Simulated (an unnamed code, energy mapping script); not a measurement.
## NiI2: exchange couplings from total energies

Wanted: the magnetic order of NiI2, its couplings and an estimate of its ordering temperature, by PBE+U (6 eV).

Method: PBE with U = 6 eV on Ni d, ortho-atomic projectors; plane waves, U on orthogonalised atomic orbitals unless named otherwise, collinear spin, no spin–orbit coupling, in the unnamed code.

The database entry behind the starting cell differs from later determinations by our own check (an axis about 0.9 % short against later determinations), so it need not match the best structure at ambient conditions.

## 1. Starting point

The structure is trigonal, space group R-3m (No. 166). The conventional cell has a = 3.892 Å, b = 3.892 Å, c = 19.634 Å, α = 90.00°, β = 90.00°, γ = 120.00°. Nearest to Ni lie 6 I at 2.78 Å. I has 3 Ni at 2.78 Å nearest. Farther neighbours and most contacts between anions are not listed.

The U corrects the self-interaction that lets semilocal functionals spread d and f electrons too far. Its value here is typed, not computed.

## 2. Probe run

One run in the crystal's own cell, under PBE with U = 5.4 eV on Ni d, ortho-atomic projectors, shows which elements keep a moment. Transition or f elements with 0.3 μB or more enter the spin model; moments induced on other atoms do not.

input.yaml reads:

```yaml
crystal:
  lattice:
    - [1.946, 1.123523624, 6.544666667]
    - [-1.946, 1.123523624, 6.544666667]
    - [0.0, -2.247047248, 6.544666667]
  atoms:
    - { symbol: Ni, position: [0.0, 0.0, 0.0], spin: 2.0 }
    - { symbol: I, position: [0.25, 0.25, 0.25] }
    - { symbol: I, position: [0.75, 0.75, 0.75] }
magnetization:
  spin_polarized: true
kpoints:
  mp_grid: { grid: [8, 8, 8] }
hamiltonian:
  xc: pbe
  hubbard:
    sites: [{ species: Ni, l: d, u_eff: 5.4 }]
    projectors: ortho-atomic
scf:
  occupations: { method: fermi_dirac, width: 0.05 }
output:
  eigenvalues: true
```

Command:

```
> dft run input.yaml --threads 4 --pin off --max-ram 8192MiB --backend cpu --events-out ev --progress --plain --runs-dir out
```

Numbers of over 12 decimals in the logs are rounded to 6 here.

Output:

```text
basis.fft_grid_basis auto: the FFT boxes are laid along the combinations [[1, 0, -1], [0, 1, -1], [0, 0, 1]] of the cell's own vectors, 3.892, 3.892 and 6.920 Å long. The dense box has 27×27×48 points. Along the cell's own vectors, as sized, it would have 48×48×48, 3.16 times as many. Of the 12 symmetry operations that the crystal satisfies within crystal.symmetry.tolerance (time reversal apart; of a slab, those that [...]
Engine: dft, aarch64-unknown-linux-gnu
Pseudopotentials: kind: paw
Pseudopotential: Ni, paw, valence charge 18, recommended cutoff 420 eV (normal), Ni.paw
Pseudopotential: I, paw, valence charge 17, recommended cutoff 420 eV (normal), I.paw
Functional definition: PBE
  parameter kappa = 0.804
  parameter beta = 0.066725
  exchange = pbe_x(kappa = kappa, mu = beta*pi^2/3)
  correlation = pbe_c(beta = beta)
Crystal: 3 atoms, lattice volume = 85.855 Å³
Basis set: ecut = 420 eV, 1713 PW (Γ), FFT grids on a1−a3, a2−a3, a3
Bands: 33, of which v1, the nominal top of the filled ones, is band 26 counted from 1 (25 counted from 0)
Symmetry: 12 space group operations
Space group: R-3m (ITA 166), of the structure as read, at distance tolerance 4.4e-5 Å
Magnetic group: BNS 166.97 (UNI 1327), of the structure as read, at distance tolerance 4.4e-5 Å
k-points: 65 of 512
Non-local potential: Ni, projectors of the file, l = 0: 3, l = 1: 2, l = 2: 3, l = 3: 1
Non-local potential: I, projectors of the file, l = 0: 2, l = 1: 2, l = 2: 2, l = 3: 2
PAW form: soft (Blöchl's): semilocal exchange-correlation on the pseudo side does not see the compensation charge
PAW one-centre angular grid: Ni, 590 points (default); XC on 64 Gauss nodes
PAW one-centre angular grid: I, 590 points (default); XC on 64 Gauss nodes
Initial density: superposition of atomic densities (chi_scale 0.1, normalization cell, long waves kept (reshape's long-wave potential 0.11 eV rms))
Starting moments: Σ|m| = 2 μB on 1 of 3 sites
Initial wavefunctions: pseudopotential atomic-orbital guess
Functional: x = pbe(κ = 0.804, μ = 0.219515), c = pbe(β = 0.066725)
SCF iter   1: F=—  HF=-20870.416391 eV  |F-HF|=—  |Δ(HF+E_count)|=         —  Δρ=2.05e-1 (↑2.77e-2 ↓2.05e-1)  dr2=4.90e1  dr2_m=6.70e0  M=0.305 μB ∫|m|=0.328 μB  β_m=0.30  ethr=3.10e-3  ⟨swp⟩=7.7  Hψ=19521  notcnv=0  defer=7
preconditioner: auto → Kerker (q_TF=auto, 2.510 Å⁻¹)  [metal: Δε(μ)=0.012 eV  Ē_g=11.737 eV  σ=0.050 eV  W_gap=0.06  n_scr=28 (ndim 8)  ℏωp=19.6 eV  f_vac=0.045  D(μ)=3.88/eV (n_scr^D=28)]
spin=Collinear: Kerker preconditioning applied to the charge; magnetization (m = ρ↑ − ρ↓) channel mixes plain (no charge-response kernel on spin).
[...]
SCF iter  20: F=—  HF=-20864.410119 eV  |F-HF|=—  |Δ(HF+E_count)|=   6.64e-7  Δρ=1.16e-5 (↑6.59e-6 ↓1.16e-5)  dr2=4.07e-7  dr2_m=1.06e-8  M=2.000 μB ∫|m|=2.048 μB  β_m=0.99  ethr=5.19e-9  ⟨swp⟩=2.0  Hψ=5411  notcnv=0  defer=165
SCF iter  21: F=-20864.410119 eV  HF=-20864.410119 eV  |F-HF|=1.75e-8  |Δ(HF+E_count)|=   2.37e-7  Δρ=4.05e-6 (↑2.64e-6 ↓4.05e-6)  dr2=5.29e-8  dr2_m=1.77e-9  M=2.000 μB ∫|m|=2.048 μB  ethr=1.92e-10  ⟨swp⟩=9.8  Hψ=19326  notcnv=0
SCF 1 converged in 21 iterations: F = -20864.410119 eV  dr2 = 5.29e-8
[...]
Symmetry: 6 space group operations
k-points: 90 of 512
[...]
Starting moments: Σ|m| = 2 μB on 1 of 3 sites; this step starts from the density that it was given
[...]
spin=Collinear: Resta preconditioning applied to the charge; magnetization (m = ρ↑ − ρ↓) channel mixes plain (no charge-response kernel on spin).
[...]
an SCF along what the orbitals of the run's state read of its open shells (or to have them read: on a GPU, or by another smearing), with 6 of the crystal's symmetry operations given up (90 k-points in place of 65), reached no lower state that the run goes on to. This is no proof of a minimum
SCF converged after 21 iterations
Magnetization: 2.0000 μB (27.0000 up, 25.0000 down)
Absolute magnetization: 2.0480 μB (∫|ρ↑−ρ↓|, with the PAW one-centre terms)
Spin contamination: 0.0035 ħ² per cell (⟨S²⟩ above its minimum at these occupations)
Per-site moments (μB) at R_I (Å): [(1.497306, 1.146591), (0.161898, 1.146591), (0.161898, 1.146591)]
Free energy (F): -20864.410119 eV
Harris-Foulkes:  -20864.410119 eV  (|F-HF|=1.75e-8)
Internal energy: -20864.410112 eV  (E = F + TS)
E sigma→0 (E₀):  -20864.410116 eV
Entropy (-TS):   -0.000008 eV (-0.003 meV/atom)
Fermi energy:    8.674360 eV
--- Per-component energies (eV) ---
  E_band       = -1173.497517
  E_kinetic    = 654.440146
  E_local      = -9004.984273  (includes V_loc(G=0)·N_el)
  E_nonlocal   = 460.990735
  E_hartree    = 4231.796421
  E_xc         = -338.094619
  E_vxc        = -362.738716  (∫ρ·V_xc dr)
  E_hubbard    = 1.171315  (on-site DFT+U / exact-exchange correction)
  E_vhub       = -20.673081  (the Hubbard potential's part of the band-sum identity)
  E_paw        = -11266.056267  (= ΣΔE_a)
  E_vpaw       = -1364.141848  (= ΣTr[D̂ρ^β])
  E_aug_tail   = 0.000497  (compensation charges beyond the density's cutoff)
  E_ewald      = -5603.674067
  E_smearing   = -0.000008  (= −TS)
  E_closure    = 0.000000  (closes the sum)
  Σ components = -20864.410119   (vs F -20864.410119, Δ=0.00e0)
--- Band table (eV; the first three rows and the last of 130) ---
  k-point 0 ↑: bands = [... 22 lower, 7.7459, 7.9171, 7.9171, 8.0506, 8.0506, 11.8864, 12.9707, 14.7641, ... 3 higher]
  k-point 1 ↑: bands = [... 22 lower, 6.9647, 7.3063, 7.6482, 7.7999, 7.9832, 12.5345, 13.5871, 14.3895, ... 3 higher]
  k-point 2 ↑: bands = [... 22 lower, 5.5509, 6.0436, 7.1383, 7.6001, 7.7661, 12.3498, 13.9429, 15.1085, ... 3 higher]
  k-point 64 ↓: bands = [... 22 lower, 6.9135, 7.8921, 7.8921, 9.8570, 9.8570, 13.3648, 13.4988, 15.1829, ... 3 higher]
Occupation matrices written to <dir>
```

Elapsed: 32 s, on 4 threads of Arm Neoverse V1, shared host; peak memory 1.4 GiB.

Spin moment in the sphere by atom:

```
atom  spin moment in the sphere (μB)
 Ni1                            1.50
  I2                            0.16
  I3                            0.16
```

The run ends ferromagnetic; Ni carries the moments.

## 3. One set of occupation matrices for all orders

A corrected shell can settle in several orbital fillings. One parallel run, with an occupation width a fifth wider than the orders use, therefore is to supply the occupation matrices. All orders start from them.

Changes to input.yaml since step 2:

```diff
@@ -16,6 +16,6 @@
   hubbard:
-    sites: [{ species: Ni, l: d, u_eff: 5.4 }]
+    sites: [{ species: Ni, l: d, u_eff: 6.0 }]
     projectors: ortho-atomic
 scf:
-  occupations: { method: fermi_dirac, width: 0.05 }
+  occupations: { method: fermi_dirac, width: 0.06 }
 output:
```

Output:

```text
[...]
Crystal: 3 atoms, lattice volume = 85.855 Å³
Basis set: ecut = 420 eV, 1713 PW (Γ), FFT grids on a1−a3, a2−a3, a3
Bands: 33, of which v1, the nominal top of the filled ones, is band 26 counted from 1 (25 counted from 0)
Symmetry: 12 space group operations
[...]
k-points: 65 of 512
[...]
Starting moments: Σ|m| = 2 μB on 1 of 3 sites
[...]
SCF iter   1: F=—  HF=-20870.177288 eV  |F-HF|=—  |Δ(HF+E_count)|=         —  Δρ=2.05e-1 (↑2.77e-2 ↓2.05e-1)  dr2=4.90e1  dr2_m=6.71e0  M=0.298 μB ∫|m|=0.322 μB  β_m=0.30  ethr=3.10e-3  ⟨swp⟩=7.7  Hψ=19515  notcnv=0  defer=10
[...]
SCF iter  22: F=-20864.282658 eV  HF=-20864.282658 eV  |F-HF|=8.90e-9  |Δ(HF+E_count)|=   7.99e-8  Δρ=1.36e-6 (↑1.36e-6 ↓1.31e-6)  dr2=6.02e-9  dr2_m=8.01e-11  M=2.000 μB ∫|m|=2.046 μB  ethr=9.35e-11  ⟨swp⟩=1.9  Hψ=13024  notcnv=0
SCF 1 converged in 22 iterations: F = -20864.282658 eV  dr2 = 6.02e-9
[...]
Symmetry: 6 space group operations
k-points: 90 of 512
[...]
SCF 2 converged in 4 iterations: F = -20864.282658 eV  dr2 = 6.94e-10
[...]
SCF converged after 22 iterations
an eigenvalue changed by more than its tolerance at an iteration that met the thresholds in force, so the SCF went on 1 time: the last check found none over its tolerance
Magnetization: 2.0000 μB (27.0000 up, 25.0000 down)
Absolute magnetization: 2.0454 μB (∫|ρ↑−ρ↓|, with the PAW one-centre terms)
[...]
Per-site moments (μB) at R_I (Å): [(1.528308, 1.146591), (0.151576, 1.146591), (0.151576, 1.146591)]
Free energy (F): -20864.282658 eV
[...]
Internal energy: -20864.282639 eV  (E = F + TS)
E sigma→0 (E₀):  -20864.282648 eV
Entropy (-TS):   -0.000019 eV (-0.006 meV/atom)
Fermi energy:    8.721980 eV
[...]
--- Band table (eV; the first three rows and the last of 130) ---
  k-point 0 ↑: bands = [... 22 lower, 7.7623, 7.9321, 7.9321, 8.0422, 8.0422, 11.8730, 12.9670, 14.7450, ... 3 higher]
  k-point 1 ↑: bands = [... 22 lower, 6.9642, 7.3095, 7.6516, 7.8047, 7.9838, 12.5199, 13.5818, 14.3792, ... 3 higher]
  k-point 2 ↑: bands = [... 22 lower, 5.5297, 6.0355, 7.1396, 7.6002, 7.7644, 12.3278, 13.9393, 15.1024, ... 3 higher]
  k-point 64 ↓: bands = [... 22 lower, 6.9696, 7.8971, 7.8971, 9.9279, 9.9279, 13.3563, 13.4812, 15.1617, ... 3 higher]
Occupation matrices written to <dir>
```

It took 31 s on 4 threads; peak memory 1.4 GiB; 2 min of CPU time.

Numbers from this step:

| Quantity | Value |
| --- | --- |
| final state | ferromagnetic |
| electrons in the corrected shells | 8.496 e |
| largest moment | 1.528 μB |

## 4. Parallel start in cell A (6 atoms)

Each cell gets its own parallel run on the same mesh, so that most of the mesh error cancels in the differences.

input.yaml reads:

```yaml
crystal:
  lattice:
    - [-1.946, 3.370570872, 0.0]
    - [-5.838, -3.370570872, 0.0]
    - [1.946, 1.123523624, 6.544666667]
  atoms:
    - { symbol: Ni, position: [0.5, 0.5, 0.0], spin: 2.0 }
    - { symbol: Ni, position: [0.0, 0.0, 0.0], spin: 2.0 }
    - { symbol: I, position: [0.5, 0.75, 0.75] }
    - { symbol: I, position: [0.0, 0.25, 0.75] }
    - { symbol: I, position: [0.5, 0.25, 0.25] }
    - { symbol: I, position: [0.0, 0.75, 0.25] }
magnetization:
  spin_polarized: true
kpoints:
  mp_grid: { grid: [7, 4, 4] }
hamiltonian:
  xc: pbe
  hubbard:
    sites:
      - { species: Ni, l: d, u_eff: 6.0 }
      - { site: 0, l: d, u_eff: 6.0, starting_ns: [{ spin: up, occupation_matrix: ni1_major }, { spin: down, occupation_matrix: ni1_minor }] }
      - { site: 1, l: d, u_eff: 6.0, starting_ns: [{ spin: up, occupation_matrix: ni1_major }, { spin: down, occupation_matrix: ni1_minor }] }
    projectors: ortho-atomic
    occupation_matrices:
      ni1_major:
        matrix:
          - [0.997, 0.0, 0.0, 0.0, 0.0]
          - [0.0, 0.998, 0.0, 0.0, 0.0]
          - [0.0, 0.0, 0.998, 0.0, 0.0]
          - [0.0, 0.0, 0.0, 0.997, 0.0]
          - [0.0, 0.0, 0.0, 0.0, 0.997]
      ni1_minor:
        matrix:
          - [0.995, 0.0, 0.0, 0.0, 0.0]
          - [0.0, 0.493, 0.0, 0.0, 0.34]
          - [0.0, 0.0, 0.493, 0.34, 0.0]
          - [0.0, 0.0, 0.34, 0.764, 0.0]
          - [0.0, 0.34, 0.0, 0.0, 0.764]
scf:
  occupations: { method: fermi_dirac, width: 0.05 }
output:
  eigenvalues: true
  write_density: true
  write_potential: true
  elf: true
  volumetric_format: npy
```

Output:

```text
[...]
Crystal: 6 atoms, lattice volume = 171.709 Å³
Basis set: ecut = 420 eV, 3375 PW (Γ)
Bands: 65, of which v1, the nominal top of the filled ones, is band 52 counted from 1 (51 counted from 0)
Symmetry: 8 space group operations
[...]
k-points: 40 of 112
[...]
Starting moments: Σ|m| = 4 μB on 2 of 6 sites
[...]
SCF iter   1: F=—  HF=-41738.862407 eV  |F-HF|=—  |Δ(HF+E_count)|=         —  Δρ=1.98e-1 (↑2.73e-2 ↓1.98e-1)  dr2=9.33e1  dr2_m=1.24e1  M=0.840 μB ∫|m|=0.876 μB  β_m=0.30  ethr=3.10e-3  ⟨swp⟩=7.4  Hψ=21012  notcnv=0  defer=50
[...]
SCF iter  16: F=-41728.565156 eV  HF=-41728.565156 eV  |F-HF|=2.27e-8  |Δ(HF+E_count)|=   6.71e-9  Δρ=4.15e-6 (↑5.40e-7 ↓4.15e-6)  dr2=3.77e-8  dr2_m=5.43e-9  M=4.000 μB ∫|m|=4.092 μB  ethr=9.62e-11  ⟨swp⟩=3.6  Hψ=14058  notcnv=0
SCF 1 converged in 16 iterations: F = -41728.565156 eV  dr2 = 3.77e-8
[...]
SCF converged after 16 iterations
Magnetization: 4.0000 μB (54.0000 up, 50.0000 down)
Absolute magnetization: 4.0913 μB (∫|ρ↑−ρ↓|, with the PAW one-centre terms)
[...]
Per-site moments (μB) at R_I (Å): [(1.528257, 1.146591), (1.528257, 1.146591), (0.151626, 1.146591), (0.151626, 1.146591), (0.151626, 1.146591), (0.151626, 1.146591)]
Free energy (F): -41728.565156 eV
[...]
Internal energy: -41728.565151 eV  (E = F + TS)
E sigma→0 (E₀):  -41728.565154 eV
Entropy (-TS):   -0.000005 eV (-0.001 meV/atom)
Fermi energy:    8.715544 eV
[...]
--- Specified on-site occupations, and those of the state reported ---
  electrons in the specified blocks: 16.9920 specified, 16.9917 found
  site 1 (l=d) ↓: largest change of an orbital's occupation 0.0004; electrons 3.5090 specified, 3.5085 found; spectral distance 0.0005
[...]
site 0 (l=d) ↑: largest change of an orbital's occupation 0.0004; electrons 4.9870 specified, 4.9873 found; spectral distance 0.0003
[...]
--- Band table (eV; the first three rows and the last of 80) ---
  k-point 0 ↑: bands = [... 48 lower, 7.8787, 7.9234, 7.9320, 7.9321, 8.0421, 8.0422, 10.4352, 11.8731, ... 9 higher]
  k-point 1 ↑: bands = [... 48 lower, 7.2856, 7.7170, 7.8018, 7.8019, 8.1678, 8.1679, 10.9486, 12.6451, ... 9 higher]
  k-point 2 ↑: bands = [... 48 lower, 6.5965, 7.4710, 7.7300, 7.7301, 8.2350, 8.2352, 11.5304, 13.1054, ... 9 higher]
  k-point 39 ↓: bands = [... 48 lower, 6.8657, 6.8657, 9.8206, 9.8206, 9.9282, 9.9282, 10.8473, 10.8473, ... 9 higher]
Occupation matrices written to <dir>
```

Elapsed: 28 s, on 4 threads; peak memory 1 GiB.

Spin moment in the sphere by atom:

```
atom  spin moment in the sphere (μB)
 Ni1                            1.53
 Ni2                            1.53
  I3                            0.15
  I4                            0.15
  I5                            0.15
  I6                            0.15
```

The run ends ferromagnetic.

Spin density in the bc plane at fractional x = 0.000, with atoms of Ni and I within 0.2 Å of it.

Ten even steps from '_' (0.0 e/Å³) to '@' (4.6 e/Å³), each cell a mean:
```
++::________________________________--
______________________________________
______________________________________
______________________________________
______________________________________
______________________________________
______________________________________
______________________________________
______________________________________
______________________________________
______________________________________
______________________________________
______________________________________
______________________________________
______________________________________
______________________________________
______________________________________
::..________________________________..
@@::________________________________++
```
Columns run along b (6.7 Å), rows up along c (6.9 Å). Atoms in or near the plane, at fractional coordinates: Ni at (0.00, 0.00), I at (0.25, 0.75), I at (0.75, 0.25).

ELF in the bc plane at fractional x = 0.000, with atoms of Ni and I within 0.2 Å of it. It is the smooth field of the valence electrons, not physical close to the nuclei.

Ten even steps from '_' (0.01) to '@' (0.76), each cell a mean:
```
**--..--**####**==::..__........::==**
--..--##%%####%%##==..______....::--==
..--%%%%##****##%%**..______......::::
--##@@##==--==##%%**..______..........
++@@%%++--====%%%%++________..........
**@@%%++--==##%%%%--________________..
##@@%%%%##%%@@@@**..________________..
++@@@@@@@@@@@@**::____________________
..++%%@@@@##==::______________......__
__..--==--..____________..--**####++::
..____________________::**@@@@@@@@@@**
--__________________..**@@@@%%%%@@@@%%
==__________________==%%@@##++++##%%@@
--______..________..##%%##====--**%%%%
::..........______::%%%%**--====##@@##
..::......________--%%%%##++==##%%%%--
----::....________::##%%######%%%%--..
++++--::..________..==##%%%%%%##--..--
%%**--....::::::....::--==++==::..--**
```
Columns run along b (6.7 Å), rows up along c (6.9 Å). Atoms in or near the plane, at fractional coordinates: Ni at (0.00, 0.00), I at (0.25, 0.75), I at (0.75, 0.25).

[end of part 1 of 3]

[Logs and program files are shortened in this print: banners, set-up blocks, solver, clock and traceback lines can be left out without a mark of their own.]

[Logs are printed without paths, hosts, clocks, repeated set-up lines and the standing remarks that a program may print on its own settings, such as how far it seeks lower states.]

[Hosts, paths, dates, database ids (printed as entryN), source tags and the programs' standing remarks are cut or masked in the printed files.]

[Where a cell is said to come from a database of computed structures, the database is the Materials Project.]
